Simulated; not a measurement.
Rows from a G0W0 calculation on LiBH4 (Ama2) (G0W0 on PBE, plane waves, PAW; 2×4×4 mesh, 419 empty bands, screening to 150 eV), in eV. Spin-orbit coupling is left out.

```
row                        k  band   start       Σx  Σc at the solution      Vxc
  A  (0.000, -0.500, -0.500)    v1  -2.890  -16.901               2.341  -12.485
  B  (0.000, -0.500, -0.500)    c2   3.572   -3.349              -3.163   -7.261
  C    (0.000, 0.000, 0.250)    c1   4.829   -3.862              -3.354   -8.040
  D    (0.000, 0.000, 0.250)    c2   5.932   -4.640              -3.662   -9.222
  E  (0.000, -0.500, -0.500)    c1   3.315   -3.341              -3.094   -7.136
  F    (0.000, 0.000, 0.250)    v1  -2.101  -17.219               2.080  -13.159
```

Q: Give the quasiparticle energies and the shift of each level.

The quasiparticle equation reads E = start + Σx + Σc(E) − Vxc.

```
row  E (eV)  shift (eV)
  A  -4.966      −2.075
  B   4.321      +0.749
  C   5.652      +0.823
  D   6.851      +0.920
  E   4.017      +0.702
  F  -4.080      −1.979
```

The gap over the computed points goes from 5.42 eV to 8.10 eV.

Limits: not at the basis limit; coarse k mesh.

The run (G0W0, PBE, LiBH4, 12 atoms, k-mesh 2×4×4, cutoff 420 eV, 419 empty bands, screening cutoff 150 eV, contour deformation) took 12 s on 1 × NVIDIA H100 80GB HBM3 (shared by up to 3 runs) with 3 threads of AMD EPYC 7R13 (Zen 3), shared host.

[Paths, hosts, dates, memory and timing lines, banners, echoed tables and standing remarks are left out of the program output.]

[Logs are printed without paths, hosts, clocks, repeated set-up lines and the standing remarks that a program may print on its own settings, such as how far it seeks lower states.]

[Runs of the session that timed out or met a known fault of the program may be left out.]

[Cells called generated may have been cut or substituted from an entry of the Crystallography Open Database or the Materials Project.]

[Hosts, paths, dates, database ids (printed as entryN), source tags and the programs' standing remarks are cut or masked in the printed files.]
